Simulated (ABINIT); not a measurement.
# A GW run on TlBr (Pm-3m) in ABINIT, with inputs changed

A base run on TlBr (Pm-3m), then changed inputs.

Program: ABINIT 10.8.3. Level of theory: PBE and many-body steps on it, plane waves. Results are calculated unless marked as measured.

## (1) Starting point

Symmetry: Pm-3m, No. 221, cubic system. Conventional cell: a = 3.980 Å, b = 3.980 Å, c = 3.980 Å, α = 90.00°, β = 90.00°, γ = 90.00°. Nearest to Tl lie 8 Br at 3.45 Å. Nearest to Br lie 8 Tl at 3.45 Å. Farther neighbours and most contacts between anions are not listed.

Structure file:

```cif
data_structure
_symmetry_space_group_name_H-M 'Pm-3m'
_symmetry_Int_Tables_number 221
_cell_length_a 3.9800
_cell_length_b 3.9800
_cell_length_c 3.9800
_cell_angle_alpha 90.000
_cell_angle_beta 90.000
_cell_angle_gamma 90.000
_cell_volume 63.04
loop_
_atom_site_label
_atom_site_type_symbol
_atom_site_symmetry_multiplicity
_atom_site_Wyckoff_symbol
_atom_site_fract_x
_atom_site_fract_y
_atom_site_fract_z
_atom_site_occupancy
Tl1 Tl 1 a 0.00000 0.00000 0.00000 1
Br1 Br 1 b 0.50000 0.50000 0.50000 1
```

The cell and positions come from the Crystallography Open Database and are kept as given unless a step says otherwise. Spin-orbit coupling is left out unless a step names it.

## (2) Screening, 4×4×4 mesh, 188 bands, screening to 190.5 eV

This step: ABINIT 10.8.3; RPA screening on PBE, plane waves, norm-conserving pseudopotentials.

The RPA dielectric matrix is built and inverted for each q.

Input file run.abi:

```
acell 3*1.0 Angstrom
rprim 
  3.980000000000 0.000000000000 0.000000000000
  0.000000000000 3.980000000000 0.000000000000
  0.000000000000 0.000000000000 3.980000000000
ntypat 2
znucl 81 35
natom 2
typat 1 2
xred 
  0.000000000000 0.000000000000 0.000000000000
  0.500000000000 0.500000000000 0.500000000000
pp_dirpath "pseudos"
pseudos "Tl.upf, Br.upf"
ecut 34
ngkpt 4 4 4
nshiftk 1
shiftk 0 0 0
kptopt 1
chksymbreak 0
istwfk *1
occopt 1
irdwfk 1
optdriver 3
nband 188
ecuteps 7
inclvkb 2
awtr 1
symchi 1
indata_prefix "in"
outdata_prefix "out"
tmpdata_prefix "tmp"
```

Run with:

```console
$ OMP_NUM_THREADS=1 mpirun -n 4 abinit run.abi > log
```

The log of the run:

```text
.Version 10.8.3 of ABINIT. v10.8.2 released Aug 2026.

 Symmetries : space group Pm -3 m (#221); Bravais cP (primitive cubic)
[... echo of the input left out ...]
== DATASET  1 ==================================================================
-   mpi_nproc: 4, omp_nthreads: 1 (-1 if OMP is not activated)

--- !DatasetInfo
iteration_state: {dtset: 1, }
dimensions: {natom: 2, nkpt: 10, mband: 188, nsppol: 1, nspinor: 1, nspden: 1, mpw: 4068, }
cutoff_energies: {ecut:  34.0, pawecutdg:  -1.0, }
electrons: {nelect:   3.80000000E+01, charge:   0.00000000E+00, occopt:   1.00000000E+00, tsmear:   1.00000000E-02, }

 SCREENING: Calculation of the susceptibility and dielectric matrices

 Based on a program developped by R.W. Godby, V. Olevano, G. Onida, and L. Reining.
 Incorporated in ABINIT by V. Olevano, G.-M. Rignanese, and M. Torrent.
.Using double precision arithmetic ; gwpc =  8

[... cell and pseudopotentials left out ...]
--------------------------------------------------------------------------------

 ==== K-mesh for the wavefunctions ====
 Number of points in the irreducible wedge :    10
[... list of points left out ...]
 Together with 48 symmetry operations and time-reversal symmetry
 yields    64 points in the full Brillouin Zone.

 ==== Q-mesh for the screening function ====
 Number of points in the irreducible wedge :    10
[... list of points left out ...]
 Together with 48 symmetry operations and time-reversal symmetry
 yields    64 points in the full Brillouin Zone.

 setmesh: FFT mesh size selected  =    30x   30x   30
          total number of points  =        27000

 vcoul_init : cutoff-mode = AUXILIARY_FUNCTION
 q-points for optical limit:   1
     1)      0.000010    0.000020    0.000030

- screening: taking advantage of time-reversal symmetry
- Maximum band index for partially occupied states nbvw = 19
- Remaining bands to be divided among processors   nbcw = 169
- Number of bands treated by each node ~42

 Number of electrons calculated from density =   38.0000; Expected =   38.0000
 average of density, n =  0.089318
 r_s =    1.3878
 omega_plasma =   28.8287 [eV]

 calculating chi0 at frequencies [eV] :
  1    0.000000E+00    0.000000E+00
  2    0.000000E+00    2.882866E+01

--------------------------------------------------------------------------------
  q-point number  1        q = ( 0.000000, 0.000000, 0.000000) [r.l.u.]
--------------------------------------------------------------------------------
[... chi0 elements left out ...]
 For q-point:  0.000010 0.000020 0.000030
  dielectric constant =   6.5233
  dielectric constant without local fields =   7.5478

  Average fulfillment of the sum rule on Im[epsilon] for q-point    1 :     78.44  [%]
[... wings left out ...]
  q-point number  2        q = ( 0.250000, 0.000000, 0.000000) [r.l.u.]
--------------------------------------------------------------------------------
[... chi0 elements left out ...]
  Average fulfillment of the sum rule on Im[epsilon] for q-point    2 :     90.28  [%]

 [... 8 further q-points ...]
```

Elapsed: 2.3 min, on 4 MPI ranks of Arm Neoverse V2, shared host; peak memory 1.6 GiB; 9.1 min of CPU time.

Numbers from this step:

```
ε∞ with local fields, on this mesh, along the program's q direction : 6.523
the same without local fields                                       : 7.548
plasma frequency                                                    : 28.83 eV
plane waves in the screening matrix                                 : 389
```

Local fields lower ε∞ by 14 %. On a Γ-centred mesh this coarse the value itself is usually too large, while a short band sum pulls it down.

## (3) Base

The self-energy is evaluated for the states that the input lists, and the levels follow from it, in one-shot runs by the linearised quasiparticle equation.

This step: G0W0 on PBE, plane waves, norm-conserving pseudopotentials.

run.abi, as its differences from that of step 2:

```diff
@@ -23,8 +23,17 @@
 irdwfk 1
-optdriver 3
+optdriver 4
 nband 188
+gwcalctyp 0
+ecutsigx 34
+symsigma 1
+nkptgw 2
+kptgw 
+  0.5000000000 0.0000000000 0.0000000000
+  0.0000000000 0.0000000000 0.0000000000
+bdgw 
+  17 22
+  17 21
 ecuteps 7
-inclvkb 2
-awtr 1
-symchi 1
+irdscr 1
+ppmodel 1
 indata_prefix "in"
```

The log of the run:

```text
.Version 10.8.3 of ABINIT. v10.8.2 released Aug 2026.

 Symmetries : space group Pm -3 m (#221); Bravais cP (primitive cubic)
[... echo of the input left out ...]
== DATASET  1 ==================================================================
-   mpi_nproc: 4, omp_nthreads: 1 (-1 if OMP is not activated)

--- !DatasetInfo
iteration_state: {dtset: 1, }
dimensions: {natom: 2, nkpt: 10, mband: 188, nsppol: 1, nspinor: 1, nspden: 1, mpw: 4068, }
cutoff_energies: {ecut:  34.0, pawecutdg:  -1.0, }
electrons: {nelect:   3.80000000E+01, charge:   0.00000000E+00, occopt:   1.00000000E+00, tsmear:   1.00000000E-02, }

 SIGMA: Calculation of the GW corrections

 Based on a program developped by R.W. Godby, V. Olevano, G. Onida, and L. Reining.
 Incorporated in ABINIT by V. Olevano, G.-M. Rignanese, and M. Torrent.
.Using double precision arithmetic ; gwpc =  8

[... cell and pseudopotentials left out ...]
--------------------------------------------------------------------------------

 ==== K-mesh for the wavefunctions ====
 Number of points in the irreducible wedge :    10
[... list of points left out ...]
 Together with 48 symmetry operations and time-reversal symmetry
 yields    64 points in the full Brillouin Zone.

 ==== Q-mesh for screening function ====
 Number of points in the irreducible wedge :    10
[... list of points left out ...]
 Together with 48 symmetry operations and time-reversal symmetry
 yields    64 points in the full Brillouin Zone.

 vcoul_init : cutoff-mode = AUXILIARY_FUNCTION
 q-points for optical limit:   1
     1)      0.000010    0.000020    0.000030
 setmesh: FFT mesh size selected  =    40x   40x   40
          total number of points  =        64000

 Number of electrons calculated from density =   38.0000; Expected =   38.0000
 average of density, n =  0.089318
 r_s =    1.3878
 omega_plasma =   28.8287 [eV]

 === KS Band Gaps ===
  >>>> For spin  1
   Minimum direct gap =   1.8625 [eV], located at k-point      :   0.5000  0.0000  0.0000
   Fundamental gap    =   1.8625 [eV], Top of valence bands at :   0.5000  0.0000  0.0000
                                       Bottom of conduction at :   0.5000  0.0000  0.0000
 SIGMA fundamental parameters:
 PLASMON POLE MODEL  1
 number of plane-waves for SigmaX                 3959
 number of plane-waves for SigmaC and W            389
 number of plane-waves for wavefunctions          3959
 number of bands                                   188
 number of independent spin polarizations            1
 number of spinorial components                      1
 number of k-points in IBZ                          10
 number of q-points in IBZ                          10
 number of symmetry operations                      48
 number of k-points in BZ                           64
 number of q-points in BZ                           64
 number of frequencies for dSigma/dE                 9
 frequency step for dSigma/dE [eV]                0.25
 number of omega for Sigma on real axis              0
 max omega for Sigma on real axis  [eV]           0.00
 zcut for avoiding poles [eV]                     0.10

 EPSILON^-1 parameters (SCR file):
 dimension of the eps^-1 matrix on file            389
 dimension of the eps^-1 matrix used               389
 number of plane-waves for wavefunctions          3959
 number of bands                                   188
 number of q-points in IBZ                          10
 number of frequencies                               2
 number of real frequencies                          1
 number of imag frequencies                          1

 matrix elements of self-energy operator (all in [eV])

 Perturbative Calculation

--- !SelfEnergy_ee
iteration_state: {dtset: 1, }
kpoint     : [   0.500,    0.000,    0.000, ]
spin       : 1
KS_gap     :    1.862
QP_gap     :    3.475
Delta_QP_KS:    1.613
data: !SigmaeeData |
     Band     E0 <VxcDFT>   SigX SigC(E0)      Z dSigC/dE  Sig(E)    E-E0       E
       17   3.024 -14.779 -19.802   2.664   0.795  -0.258 -16.655  -1.876   1.148
       18   3.024 -14.779 -19.802   2.664   0.795  -0.258 -16.655  -1.876   1.148
       19   3.826 -14.940 -18.381   1.531   0.807  -0.239 -16.482  -1.542   2.284
       20   5.688  -9.447  -6.169  -3.194   0.832  -0.202  -9.377   0.070   5.759
       21   9.598 -10.016  -5.523  -3.900   0.825  -0.212  -9.527   0.489  10.087
       22   9.598 -10.016  -5.523  -3.900   0.825  -0.212  -9.527   0.489  10.087

--- !SelfEnergy_ee
iteration_state: {dtset: 1, }
kpoint     : [   0.000,    0.000,    0.000, ]
spin       : 1
KS_gap     :    8.321
QP_gap     :   10.361
Delta_QP_KS:    2.040
data: !SigmaeeData |
     Band     E0 <VxcDFT>   SigX SigC(E0)      Z dSigC/dE  Sig(E)    E-E0       E
       17   2.525 -13.885 -18.874   2.682   0.794  -0.260 -15.715  -1.830   0.695
       18   2.525 -13.885 -18.874   2.682   0.794  -0.260 -15.715  -1.830   0.695
       19   2.525 -13.885 -18.874   2.682   0.794  -0.260 -15.715  -1.830   0.695
       20  10.846  -8.544  -4.214  -4.076   0.826  -0.210  -8.334   0.210  11.055
       21  10.846  -8.544  -4.214  -4.076   0.826  -0.210  -8.334   0.210  11.055

== END DATASET(S) ==============================================================
================================================================================

 -outvars: echo values of variables after computation  --------
           etotal      0.0000000000E+00
            nband         188
             nkpt          10
          spgroup         221
 [... the other variables as echoed above ...]

 Calculation completed.
```

Wall time 46 s (4 MPI ranks); peak memory 1.7 GiB.

Numbers from this step:

- G0W0 gap on the points computed: 3.475 eV
- starting gap on the mesh: 1.862 eV
- k of the valence top: 0.5, 0, 0
- k of the conduction bottom: 0.5, 0, 0
- Z at the valence top: 0.807
- Z at the conduction bottom: 0.832
- least direct G0W0 gap on the computed points: 3.475 eV

The gap on the mesh goes from 1.86 eV to 3.48 eV, a correction of +1.61 eV.

## (4) Exchange cutoff

run.abi, as its differences from that of step 3:

```diff
@@ -26,3 +26,3 @@
 gwcalctyp 0
-ecutsigx 34
+ecutsigx 68
 symsigma 1
```

The log of the run:

```text
.Version 10.8.3 of ABINIT. v10.8.2 released Aug 2026.

 Symmetries : space group Pm -3 m (#221); Bravais cP (primitive cubic)
[... echo of the input left out ...]
== DATASET  1 ==================================================================
-   mpi_nproc: 4, omp_nthreads: 1 (-1 if OMP is not activated)

--- !DatasetInfo
iteration_state: {dtset: 1, }
dimensions: {natom: 2, nkpt: 10, mband: 188, nsppol: 1, nspinor: 1, nspden: 1, mpw: 4068, }
cutoff_energies: {ecut:  34.0, pawecutdg:  -1.0, }
electrons: {nelect:   3.80000000E+01, charge:   0.00000000E+00, occopt:   1.00000000E+00, tsmear:   1.00000000E-02, }

 SIGMA: Calculation of the GW corrections

 Based on a program developped by R.W. Godby, V. Olevano, G. Onida, and L. Reining.
 Incorporated in ABINIT by V. Olevano, G.-M. Rignanese, and M. Torrent.
.Using double precision arithmetic ; gwpc =  8

[... cell and pseudopotentials left out ...]
--------------------------------------------------------------------------------

 ==== K-mesh for the wavefunctions ====
 Number of points in the irreducible wedge :    10
[... list of points left out ...]
 Together with 48 symmetry operations and time-reversal symmetry
 yields    64 points in the full Brillouin Zone.

 ==== Q-mesh for screening function ====
 Number of points in the irreducible wedge :    10
[... list of points left out ...]
 Together with 48 symmetry operations and time-reversal symmetry
 yields    64 points in the full Brillouin Zone.

 vcoul_init : cutoff-mode = AUXILIARY_FUNCTION
 q-points for optical limit:   1
     1)      0.000010    0.000020    0.000030
 setmesh: FFT mesh size selected  =    48x   48x   48
          total number of points  =       110592

 Number of electrons calculated from density =   38.0000; Expected =   38.0000
[...]
number of omega for Sigma on real axis              0
 max omega for Sigma on real axis  [eV]           0.00
 zcut for avoiding poles [eV]                     0.10

 EPSILON^-1 parameters (SCR file):
 dimension of the eps^-1 matrix on file            389
 dimension of the eps^-1 matrix used               389
 number of plane-waves for wavefunctions          3959
 number of bands                                   188
 number of q-points in IBZ                          10
 number of frequencies                               2
 number of real frequencies                          1
 number of imag frequencies                          1

 matrix elements of self-energy operator (all in [eV])

 Perturbative Calculation

--- !SelfEnergy_ee
iteration_state: {dtset: 1, }
kpoint     : [   0.500,    0.000,    0.000, ]
spin       : 1
KS_gap     :    1.862
QP_gap     :    3.475
Delta_QP_KS:    1.612
data: !SigmaeeData |
     Band     E0 <VxcDFT>   SigX SigC(E0)      Z dSigC/dE  Sig(E)    E-E0       E
       17   3.024 -14.779 -19.803   2.664   0.795  -0.258 -16.655  -1.876   1.148
       18   3.024 -14.779 -19.803   2.664   0.795  -0.258 -16.655  -1.876   1.148
       19   3.826 -14.940 -18.382   1.531   0.807  -0.239 -16.483  -1.543   2.283
[...]
--- !SelfEnergy_ee
iteration_state: {dtset: 1, }
kpoint     : [   0.000,    0.000,    0.000, ]
spin       : 1
KS_gap     :    8.321
QP_gap     :   10.354
Delta_QP_KS:    2.033
data: !SigmaeeData |
     Band     E0 <VxcDFT>   SigX SigC(E0)      Z dSigC/dE  Sig(E)    E-E0       E
[...]
20  10.846  -8.544  -4.222  -4.076   0.826  -0.210  -8.341   0.203  11.049
       21  10.846  -8.544  -4.222  -4.076   0.826  -0.210  -8.341   0.203  11.049

== END DATASET(S) ==============================================================
================================================================================

 -outvars: echo values of variables after computation  --------
           etotal      0.0000000000E+00
            nband         188
             nkpt          10
          spgroup         221
 [... the other variables as echoed above ...]

 Calculation completed.
```

It took 47 s on 4 MPI ranks; peak memory 1.8 GiB.

Numbers from this step:

- G0W0 gap on the points computed: 3.475 eV
- starting gap on the mesh: 1.862 eV
- k of the valence top: 0.5, 0, 0
- k of the conduction bottom: 0.5, 0, 0
- Z at the valence top: 0.807
- Z at the conduction bottom: 0.832
- least direct G0W0 gap on the computed points: 3.475 eV

## (5) Smaller part of the screening matrix

run.abi, as its differences from that of step 4:

```diff
@@ -26,3 +26,3 @@
 gwcalctyp 0
-ecutsigx 68
+ecutsigx 34
 symsigma 1
@@ -35,3 +35,3 @@
   17 21
-ecuteps 7
+ecuteps 3.5
 irdscr 1
```

The log of the run:

```text
.Version 10.8.3 of ABINIT. v10.8.2 released Aug 2026.

 Symmetries : space group Pm -3 m (#221); Bravais cP (primitive cubic)
[... echo of the input left out ...]
== DATASET  1 ==================================================================
-   mpi_nproc: 4, omp_nthreads: 1 (-1 if OMP is not activated)

--- !DatasetInfo
iteration_state: {dtset: 1, }
dimensions: {natom: 2, nkpt: 10, mband: 188, nsppol: 1, nspinor: 1, nspden: 1, mpw: 4068, }
cutoff_energies: {ecut:  34.0, pawecutdg:  -1.0, }
electrons: {nelect:   3.80000000E+01, charge:   0.00000000E+00, occopt:   1.00000000E+00, tsmear:   1.00000000E-02, }

 SIGMA: Calculation of the GW corrections

 Based on a program developped by R.W. Godby, V. Olevano, G. Onida, and L. Reining.
 Incorporated in ABINIT by V. Olevano, G.-M. Rignanese, and M. Torrent.
.Using double precision arithmetic ; gwpc =  8

[... cell and pseudopotentials left out ...]
--------------------------------------------------------------------------------

 ==== K-mesh for the wavefunctions ====
 Number of points in the irreducible wedge :    10
[... list of points left out ...]
 Together with 48 symmetry operations and time-reversal symmetry
 yields    64 points in the full Brillouin Zone.

 ==== Q-mesh for screening function ====
 Number of points in the irreducible wedge :    10
[... list of points left out ...]
 Together with 48 symmetry operations and time-reversal symmetry
 yields    64 points in the full Brillouin Zone.

 vcoul_init : cutoff-mode = AUXILIARY_FUNCTION
 q-points for optical limit:   1
     1)      0.000010    0.000020    0.000030
 setmesh: FFT mesh size selected  =    40x   40x   40
          total number of points  =        64000

 Number of electrons calculated from density =   38.0000; Expected =   38.0000
[...]
number of omega for Sigma on real axis              0
 max omega for Sigma on real axis  [eV]           0.00
 zcut for avoiding poles [eV]                     0.10

 EPSILON^-1 parameters (SCR file):
 dimension of the eps^-1 matrix on file            389
 dimension of the eps^-1 matrix used               147
 number of plane-waves for wavefunctions          3959
 number of bands                                   188
 number of q-points in IBZ                          10
 number of frequencies                               2
 number of real frequencies                          1
 number of imag frequencies                          1

 matrix elements of self-energy operator (all in [eV])

 Perturbative Calculation

--- !SelfEnergy_ee
iteration_state: {dtset: 1, }
kpoint     : [   0.500,    0.000,    0.000, ]
spin       : 1
KS_gap     :    1.862
QP_gap     :    3.394
Delta_QP_KS:    1.531
data: !SigmaeeData |
     Band     E0 <VxcDFT>   SigX SigC(E0)      Z dSigC/dE  Sig(E)    E-E0       E
       17   3.024 -14.779 -19.802   2.742   0.797  -0.254 -16.598  -1.819   1.204
       18   3.024 -14.779 -19.802   2.742   0.797  -0.254 -16.598  -1.819   1.204
       19   3.826 -14.940 -18.381   1.618   0.809  -0.236 -16.415  -1.475   2.351
[...]
--- !SelfEnergy_ee
iteration_state: {dtset: 1, }
kpoint     : [   0.000,    0.000,    0.000, ]
spin       : 1
KS_gap     :    8.321
QP_gap     :   10.296
Delta_QP_KS:    1.975
data: !SigmaeeData |
     Band     E0 <VxcDFT>   SigX SigC(E0)      Z dSigC/dE  Sig(E)    E-E0       E
[...]
20  10.846  -8.544  -4.214  -4.097   0.826  -0.210  -8.351   0.192  11.038
       21  10.846  -8.544  -4.214  -4.097   0.826  -0.210  -8.351   0.192  11.038

== END DATASET(S) ==============================================================
================================================================================

 -outvars: echo values of variables after computation  --------
           etotal      0.0000000000E+00
            nband         188
             nkpt          10
          spgroup         221
 [... the other variables as echoed above ...]

 Calculation completed.
```

Elapsed: 10 s, on 4 MPI ranks; peak memory 1.1 GiB.

This step gave:

```yaml
g0w0_gap_on_the_points_computed: 3.393 eV
starting_gap_on_the_mesh: 1.862 eV
k_of_the_valence_top: 0.5, 0, 0
k_of_the_conduction_bottom: 0.5, 0, 0
z_at_the_valence_top: 0.809
z_at_the_conduction_bottom: 0.832
least_direct_g0w0_gap_on_the_computed_points: 3.393 eV
```

(Continued in part 2 of 2.)

[Paths, hosts, dates, memory and timing lines, banners, echoed tables and standing remarks are left out of the program output.]

[Logs are printed without paths, hosts, clocks, repeated set-up lines and the standing remarks that a program may print on its own settings, such as how far it seeks lower states.]

[Runs of the session that timed out or met a known fault of the program may be left out.]

[Hosts, paths, dates, database ids (printed as entryN), source tags and the programs' standing remarks are cut or masked in the printed files.]

[G0W0 gaps are taken among the corrected bands and points alone; a level outside them can change the order at an edge.]

[Where the unnamed code stands beside ABINIT at settings called matched, ABINIT's density can come from a denser mesh and the files from another edition; pairs whose starting gaps differed by over 0.03 eV were left out, so agreement reads better than it is.]
